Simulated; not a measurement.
**H_i (bond centre, by Cl) in NaCl (Fm-3m): charge-transition levels and formation energies**

Charge states of H_i (bond centre, by Cl) in NaCl (Fm-3m), set against the band edges. Model: a cell of 54 host atoms with 1 H put in.

Method: place-levels on PBEsol runs: charge-transition levels and formation energies with image-charge correction and potential alignment at the atomic sites; PAW set soft_1.

## Step 1: Set-up

The cell holds 55 atoms: 27 Na, 27 Cl and 1 H. Cell: a = 11.883 Å, b = 11.883 Å, c = 11.883 Å, α = 60.0°, β = 60.0°, γ = 60.0°. It derives from NaCl (space group Fm-3m). Nearest the centre at fractional (0.417, 0.583, 0.583): H55 at 0.00 Å, Cl28 at 1.40 Å, Na35 at 1.40 Å, Na51 at 3.13 Å, Na47 at 3.13 Å, Na29 at 3.13 Å, Na33 at 3.13 Å, Cl16 at 3.13 Å.

Screening for the image-charge correction: ε∞ = 2.56, ε0 = 6.02, from a response run on this crystal (DFPT, PBEsol) at that run's own cell.

The cell's shortest repeat is 11.9 Å.

## Step 2: The runs of each charge state

Levels follow from differences of total energies between charge states, each relaxed by itself.

Each atom starts 0.05 Å or so off its site in a random direction: a symmetric start keeps its symmetry, and would miss off-centre moves and Jahn–Teller distortions. Forces are taken at one point at (¼, ¼, ¼). The cell holds 1 electron more than the neutral one, with a uniform background that keeps it neutral on the whole.

The sampling was tested on the host first: at the k-points planned (1x1x1 shifted 0.25 0.25 0.25) its energy lies 0.005 eV an atom from the dense-mesh value, under the bound of 0.02 eV set for this test; that bounds the host's error, not the defect's.

One of the inputs; charge, spin and start change from state to state.

Contents of qm1.relax/input.yaml:

```yaml
crystal:
  lattice:
    - [0.0, 8.4028819, 8.4028819]
    - [8.4028819, 0.0, 8.4028819]
    - [8.4028819, 8.4028819, 0.0]
  atoms:
    - { symbol: Na, position: [0.0, 0.0, 0.0] }
    - { symbol: Cl, position: [0.16666667, 0.16666667, 0.16666667] }
[... 7 atom lines left out ...]
    - { symbol: Cl, position: [0.16666667, 0.5, 0.5] }
[... 1 atom line left out ...]
    - { symbol: Cl, position: [0.16666667, 0.5, 0.83333333] }
[... 3 atom lines left out ...]
    - { symbol: Cl, position: [0.16666667, 0.83333333, 0.5] }
    - { symbol: Na, position: [0.0, 0.66666667, 0.66666667] }
[... 3 atom lines left out ...]
    - { symbol: Na, position: [0.33333333, 0.0, 0.33333333] }
[... 2 atom lines left out ...]
    - { symbol: Cl, position: [0.5, 0.16666667, 0.83333333] }
    - { symbol: Na, position: [0.33333333, 0.33333333, 0.0] }
[... 2 atom lines left out ...]
    - { symbol: Cl, position: [0.5, 0.5, 0.5] }
    - { symbol: Na, position: [0.33333333, 0.33333333, 0.66666667] }
    - { symbol: Cl, position: [0.5, 0.5, 0.83333333] }
[... 1 atom line left out ...]
    - { symbol: Cl, position: [0.5, 0.83333333, 0.16666667] }
    - { symbol: Na, position: [0.33333333, 0.66666667, 0.33333333] }
    - { symbol: Cl, position: [0.5, 0.83333333, 0.5] }
    - { symbol: Na, position: [0.33333333, 0.66666667, 0.66666667] }
[... 9 atom lines left out ...]
    - { symbol: Na, position: [0.66666667, 0.33333333, 0.33333333] }
    - { symbol: Cl, position: [0.83333333, 0.5, 0.5] }
    - { symbol: Na, position: [0.66666667, 0.33333333, 0.66666667] }
[... 3 atom lines left out ...]
    - { symbol: Na, position: [0.66666667, 0.66666667, 0.33333333] }
[... 1 atom line left out ...]
    - { symbol: Na, position: [0.66666667, 0.66666667, 0.66666667] }
[... 1 atom line left out ...]
    - { symbol: H, position: [0.416667, 0.583333, 0.583333] }
  host:
    repeats: [3, 3, 3]
    atoms:
      - { symbol: Na, position: [0.0, 0.0, 0.0] }
      - { symbol: Cl, position: [0.5, 0.5, 0.5] }
total_charge: -1
basis:
  ecutwfc: 420
  xc_grid: 2
hamiltonian:
  xc: pbesol
  pseudopotentials: { kind: paw, paw: { folder: soft_1 }, xc_functional: pbe }
kpoints:
  mp_grid: { grid: [1, 1, 1], shift: [0.25, 0.25, 0.25] }
scf:
  occupations: { method: fixed }
  max_iter: 80
output:
  forces: true
  charged_corrections:
    epsilon: 2.56
    static_epsilon: 6.02
    defect_position: [0.416667, 0.583333, 0.583333]
relax:
  f_tol: 0.02
  max_steps: 80
  random_displacement: { amplitude: 0.05, seed: 5131 }
checkpoint:
  write: "../qm1.relax.run"
  compress: false
  write_wavefunctions: true
  write_every: 100000
```

The run is started by

```
> dft run input.yaml --threads 4 --pin off --max-ram 7536MiB --backend cpu --events-out ev --progress --plain --runs-dir out
```

Defect states can disperse in a cell of this size, so the energy is taken again at a 2×2×2 shifted mesh, on the relaxed structure.

The run of this state that the levels use, under PBEsol:

Contents of qm1.point/input.yaml:

```yaml
crystal:
  checkpoint: "../qm1.relax.run"
  host: checkpoint
total_charge: -1
basis:
  ecutwfc: 420
  xc_grid: 2
hamiltonian:
  xc: pbesol
  pseudopotentials: { kind: paw, paw: { folder: soft_1 }, xc_functional: pbe }
kpoints:
  mp_grid: { grid: [2, 2, 2], shift: [0.5, 0.5, 0.5] }
scf:
  occupations: { method: fermi_dirac, width: 0.01 }
  max_iter: 80
output:
  forces: true
  eigenvalues: true
  charged_corrections:
    epsilon: 2.56
    static_epsilon: 6.02
    defect_position: [0.416667, 0.583333, 0.583333]
  eigenstates: { localisation: true }
  populations: true
  band_densities: [{ bands: [v1, v1] }, { bands: [c1, c1] }]
  write_density: true
  write_potential: true
  volumetric_format: npy
checkpoint:
  read: "../qm1.relax.run"
  write: "../qm1.point.run"
  compress: false
  write_wavefunctions: false
  write_every: 100000
```

Relaxations under PBEsol at one point at (¼, ¼, ¼); times on 4 threads of Intel Xeon Platinum 8375C at 2.90GHz (Ice Lake), shared host:

```
charge  moment (μB)  occupations    outcome  steps  largest displacement against the far atoms (Å)     time
    −1            0        fixed  converged     16                                            1.98  2.4 min
     0            1        fixed  converged     17                                            1.98  4.1 min
    +1            0        fixed  converged     12                                            1.38     74 s
```

Single points under PBEsol at a 2×2×2 shifted mesh; times on 4 threads of Intel Xeon Platinum 8375C at 2.90GHz (Ice Lake), shared host:

```
charge  moment (μB)  occupations    outcome  time
    −1            0  fermi-dirac  converged  45 s
     0            1  fermi-dirac  converged  87 s
    +1            0  fermi-dirac  converged  47 s
```

Distances (Å) from H55 to the nearest atoms after relaxation with PBEsol:

| charge | moment (μB) | 1. | 2. | 3. | 4. | 5. | 6. |
| --- | --- | --- | --- | --- | --- | --- | --- |
| −1 | 0 | Na 2.13 | Na 2.14 | Na 2.14 | Na 2.14 | Cl 2.81 | Cl 2.81 |
| 0 | 1 | Na 2.42 | Na 2.43 | Na 2.43 | Na 2.43 | Cl 2.51 | Cl 2.51 |
| +1 | 0 | Cl 1.56 | Cl 1.57 | Na 2.39 | Na 2.39 | Cl 3.42 | Cl 3.43 |

## Step 3: Levels against the band edges, PBEsol

A charged cell interacts with its images and the background, and its potential has another zero than the host's. place-levels removes the first by a point-charge model, screened by the static dielectric constant since the ions have relaxed around the charge, and the second by comparing potentials at atoms far from the defect.

The host is a run of the defect-free crystal in the same cutoffs, grids and k-points, so that basis and sampling errors cancel in part in the differences. Its band edges come from a run of the primitive cell that searches the zone for them. Chemical potentials are energies per atom of H (H2 molecule), run with the same functional and cutoff.

Contents of levels.point.yaml:

```yaml
host:
  run: host.point.run
  levels_from: { run: edges.point.run }
states: [qm1.point.run, q0_M1.point.run, qp1.point.run]
geometry_from:
  qm1.point.run: qm1.relax.run
  q0_M1.point.run: q0_M1.relax.run
  qp1.point.run: qp1.relax.run
chemical_potentials:
  H:
    energy: -15.609228
    dataset: "<sha256 of the dataset>"
epsilon: 2.56
static_epsilon: 6.02
vertical:
  - { from: qm1.point.run, to: qm1.point_neutral.run }
  - { from: qp1.point.run, to: qp1.point_neutral.run }
```

The run is started by

```
> dft place-levels levels.point.yaml -- --threads 4 --pin off --max-ram 7536MiB
```

Numbers of over 12 decimals in the logs are rounded to 6 here.

The log of the run:

```text
[... repeated set-up lines and file paths are left out, and long positions are rounded to six places ...]
(+1/0) 3.464 eV above the valence edge, 1.549 eV under the conduction edge; not on the lower envelope
(0/-1) 3.395 eV above the valence edge, 1.617 eV under the conduction edge; not on the lower envelope
(+1/-1) 3.429 eV above the valence edge, 1.583 eV under the conduction edge: charges between them are lowest nowhere
formation energy of charge +1: -1.043 eV with the Fermi level at the valence edge
formation energy of charge 0: +2.421 eV with the Fermi level at the valence edge
formation energy of charge -1: +5.816 eV with the Fermi level at the valence edge
vertical -1 to 0: no energy, since no alignment is typed
  the change from vertical[0].from (qm1.point.run) to vertical[0].to (qm1.point_neutral.run): by its potential at epsilon 2.56 it stands at 0.449 0.451 0.779, with an rms radius of about 1.4 Å (0.8 0.8 0.8 Å across the planes of the cell's vectors); [...]
vertical +1 to 0: no energy, since no alignment is typed
  the change from vertical[1].from (qp1.point.run) to vertical[1].to (qp1.point_neutral.run): by its potential at epsilon 2.56 it stands at 0.499 0.683 0.501, with an rms radius of about 5.0 Å (2.0 4.1 2.0 Å across the planes of the cell's vectors); [...]
  edges by pbesol of host.levels_from (edges.point.run), its mesh sampled to repeats of 35.65 Å (the valence edge +0.020 eV and the conduction edge -0.243 eV from those of the host's own run), gap 5.013 eV; the host is sampled to repeats of 23.77 Å
  the defect's cells are sampled to repeats of 23.77 Å, like sampling
  charge +1: -68605.5650 eV with its correction of +0.338 eV, at epsilon 6.02, aligned at sites: +0.0115 eV, mean over 10 atomic sites at or beyond 5.94 Å from the defect at [0.4167, 0.5833, 0.5833], with +0.000000 for the charge's moments and without [...]
  charge 0: +0.000 eV for its dipole among its images, +0.000 omitted
  charge -1: -68596.4198 eV with its correction of +0.299 eV, at epsilon 6.02, aligned at sites: +0.0272 eV, mean over 10 atomic sites at or beyond 5.94 Å from the defect at [0.4167, 0.5833, 0.5833], with +0.000000 for the charge's moments and without [...]
  of states[2] (qp1.point.run): it parts from the run at its places by a charge that spreads by about 4.1 Å along one vector (1.7 Å or more is wide), by its potential at epsilon 2.56, taken for that of held ions (one typed too small widens it), where the cell [...]
  of states[1] (q0_M1.point.run): its alignment with the host at atomic sites is doubtful: the cell is too small to show whether the defect's potential has decayed: take a larger one; stability_check_not_made
  of states[0] (qm1.point.run): its alignment with the host at atomic sites is doubtful: the cell is too small to show whether the defect's potential has decayed: take a larger one
  of vertical[1].from (qp1.point.run): it parts from the run at its places by a charge that spreads by about 4.1 Å along one vector (1.7 Å or more is wide), by its potential at epsilon 2.56, taken for that of held ions (one typed too small widens it), where [...]
  of vertical[1].to (qp1.point_neutral.run): its moments are held at its close (magnetization.spin_locking), by a field of 0.192 eV a Bohr magneton, and its energy and levels are of the state that this holds: a run that lets them go can end lower
```

Wall time 0.36 s (4 threads of Intel Xeon Platinum 8375C at 2.90GHz (Ice Lake), shared host).

Levels between the charges placed, in eV above the valence top:

|  | gap (eV) | (+1/0) | (0/−1) |
| --- | --- | --- | --- |
| PBEsol | 5.01 | 3.46 | 3.40 |

Corrections by state:

```csv
charge,moment (μB),image terms and alignment (eV),band filling (eV),ε used,"over the lowest of its charge, as the program ranks them, band filling apart (eV)"
+1,0.0,0.338,-,6.02,0.000
0,1.0,0.000,-,-,0.000
−1,0.0,0.299,-,6.02,0.000
```

The charged structures listed were also run neutral, and place-levels reads from each pair, by the potential or the spins, how wide the charge is by which they differ; that can be the carrier of either run.

```csv
charge,rms radius (Å),spread where it is widest against the cell (Å),wide from (Å),reading
+1,5.0,4.07,1.68,wide
−1,1.4,0.82,1.68,narrow
```

The neutral runs of these pairs need not share the spin of the lowest neutral state, and very wide values only mean spread over the cell.

From the program's caveats on the states, each cut to its opening words:

- charge +1: it parts from the run at its places by a charge that spreads by about 4.1 Å along one vector (1.7 Å or more is wide), by its potential at epsilon 2.56, taken [...]
- charge +1, 0 (1 μB), −1: its alignment with the host at atomic sites is doubtful: the cell is too small to show whether the defect's potential has decayed: take a larger one
- charge +1: the far atoms show a dipole or second moment of the defect's charge, for which the correction takes or leaves out 0.105 eV: further moments aren't read, and [...]
- charge 0 (1 μB): flagged: stability check not made

The host's formation energy from the elements is -1.854 eV per atom; it sets how far the chemical potentials can move.

Limit set by the element alone; other compounds of these elements are not counted. Chemical potentials from the elements' reference states: Cl 0.00 eV, Na -3.71 eV, H 0.00 eV. Formation energy by charge state (Cl-rich; gap 5.01 eV):

| charge | at valence top (eV) | at conduction bottom (eV) | correction included (eV) |
| --- | --- | --- | --- |
| +1 | -1.04 | 3.97 | 0.34 |
| 0 | 2.42 | 2.42 | 0.00 |
| −1 | 5.82 | 0.80 | 0.30 |

```
Fermi level (eV)  lowest formation energy (eV)
            0.00                         -1.04
            0.46                         -0.59
            0.91                         -0.13
            1.37                          0.32
            1.82                          0.78
            2.28                          1.23
            2.74                          1.69
            3.19                          2.15
            3.65                          2.17
            4.10                          1.71
            4.56                          1.26
            5.01                          0.80
```

Limit set by the element alone; other compounds of these elements are not counted. Chemical potentials from the elements' reference states: Na 0.00 eV, Cl -3.71 eV, H 0.00 eV. Formation energy by charge state (Na-rich; gap 5.01 eV):

```
charge  at valence top (eV)  at conduction bottom (eV)  correction included (eV)
    +1                -1.04                       3.97                      0.34
     0                 2.42                       2.42                      0.00
    −1                 5.82                       0.80                      0.30
```

Fermi level (eV), lowest formation energy (eV) and a bar from the least value:
```
     0.00      -1.04 
     0.46      -0.59 ####
     0.91      -0.13 #########
     1.37       0.32 #############
     1.82       0.78 #################
     2.28       1.23 #####################
     2.74       1.69 ##########################
     3.19       2.15 ##############################
     3.65       2.17 ##############################
     4.10       1.71 ##########################
     4.56       1.26 #####################
     5.01       0.80 #################
```

## Step 4: The same at the relaxations' own k-points

The relaxations' own energies give the levels at their sampling, for comparison.

Contents of levels.relax_mesh.yaml:

```yaml
host:
  run: host.relax.run
  levels_from: { run: edges.relax.run }
states: [qm1.relax.run, q0_M1.relax.run, qp1.relax.run]
chemical_potentials:
  H:
    energy: -15.609228
    dataset: "<sha256 of the dataset>"
```

The run is started by

```
> dft place-levels levels.relax_mesh.yaml -- --threads 4 --pin off --max-ram 7536MiB
```

The log of the run:

```text
[...]
formation energy of charge +1: -1.060 eV with the Fermi level at the valence edge
formation energy of charge 0: +2.413 eV with the Fermi level at the valence edge
formation energy of charge -1: +5.768 eV with the Fermi level at the valence edge
  edges by pbesol of host.levels_from (edges.relax.run), its mesh sampled to repeats of 35.65 Å (the valence edge +0.009 eV and the conduction edge -0.249 eV from those of the host's own run), gap 5.013 eV; the host is sampled to repeats of 11.88 Å
[... the lines on each state left out ...]
```

Elapsed: 0.14 s, on 4 threads.

Levels between neighbouring charges, in eV above the valence top:

```csv
,gap (eV),(+1/0),(0/−1)
"one point at (¼, ¼, ¼)",5.01,3.47,3.36
a 2×2×2 shifted mesh,5.01,3.46,3.40
```

Going from one point at (¼, ¼, ¼) to a 2×2×2 shifted mesh moves the levels that carry no band-filling term by up to 0.04 eV and formation energies against the elements by up to 0.05 eV.

## Step 5: A changed set-up

The levels are placed again with one choice changed, to see how much they rest on it.

levels.try0.yaml is levels.point.yaml with these lines changed:

```diff
-static_epsilon: 6.02
+static_epsilon: 2.56
```

The run is started by

```
> dft place-levels levels.try0.yaml -- --threads 4 --pin off --max-ram 7536MiB
```

The log of the run:

```text
(+1/0) 3.177 eV above the valence edge, 1.835 eV under the conduction edge
(0/-1) 3.682 eV above the valence edge, 1.331 eV under the conduction edge
formation energy of charge +1: -0.756 eV with the Fermi level at the valence edge
formation energy of charge 0: +2.421 eV with the Fermi level at the valence edge
formation energy of charge -1: +6.103 eV with the Fermi level at the valence edge
vertical -1 to 0: no energy, since no alignment is typed
vertical +1 to 0: no energy, since no alignment is typed
[...]
[... the lines on each state left out ...]
```

Run time: 0.36 s. Hardware: 4 threads of Intel Xeon Platinum 8375C at 2.90GHz (Ice Lake), shared host.

The change: the electronic dielectric constant for relaxed ions.

Levels in eV above the valence top; the changed ones are not the defect's:

```csv
,gap (eV),(+1/0),(0/−1)
changed,5.01,3.18,3.68
as set up,5.01,3.46,3.40
```

The largest shift is 0.29 eV.

## Step 6: Results

```yaml
gap_of_the_host: 5.01 eV (PBEsol)
level_plus_1_over_0: 3.46 eV above the valence top, not a change between lowest states
level_0_minus_1: 3.40 eV above the valence top, not a change between lowest states
level_plus_1_minus_1: 3.43 eV above the valence top
lowest_of_the_charges_placed_just_above_the_valence_top_0p02_ev: +1
lowest_of_the_charges_placed_just_below_the_conduction_bottom_0p02_ev: −1
lowest_formation_energy_at_mid_gap_of_the_charges_run_cl_rich: 1.46 eV
lowest_formation_energy_at_mid_gap_of_the_charges_run_na_rich: 1.46 eV
```

What this shows: Of the charges placed (−1, 0 and +1), the lowest changes at 3.43 eV (+1/−1) above the valence top, in a gap of 5.01 eV. (+1/−1) passes over charge 0, which lies 0.03 eV above the two there; a lower structure or spin state of it, if missed, would change that. Charges above +1 and below −1 were not placed, so these runs say nothing of levels that involve them. States placed: +1 at 0 μB; 0 at 1 μB; −1 at 0 μB. Other spin states or structures, where not listed, weren't placed. At charge −1, 0 and +1 the atom put in ends up to 2.0 Å from its starting place, so the name tells the start alone and the levels can join different sites. H is taken at its element; compounds, which aren't counted here, bound the chemical potentials and would shift these formation energies. Going from one point at (¼, ¼, ¼) to a 2×2×2 shifted mesh moves the levels that carry no band-filling term by up to 0.04 eV and formation energies against the elements by up to 0.05 eV. The program doubts the alignment of potentials for at least one state, a sign that the cell is small. What this leaves open: PBEsol makes the gap too small and tends to spread out bound carriers; where a gas molecule sets a chemical potential or the host's formation energy, its binding is uncorrected.

[Logs are printed without paths, hosts, clocks, repeated set-up lines and the standing remarks that a program may print on its own settings, such as how far it seeks lower states.]

[Hosts, paths, dates, database ids (printed as entryN), source tags and the programs' standing remarks are cut or masked in the printed files.]

[Where a table of states has a column of steps, it counts the stored structures, which are thinned; the runs took as many ionic steps or more.]

[A defect's name tells the site on which it was built; relaxed atoms can leave that site.]

[For some hosts the program warned that the k-mesh of the response run may be too coarse for force constants and the static dielectric constant; such warnings are not shown here.]
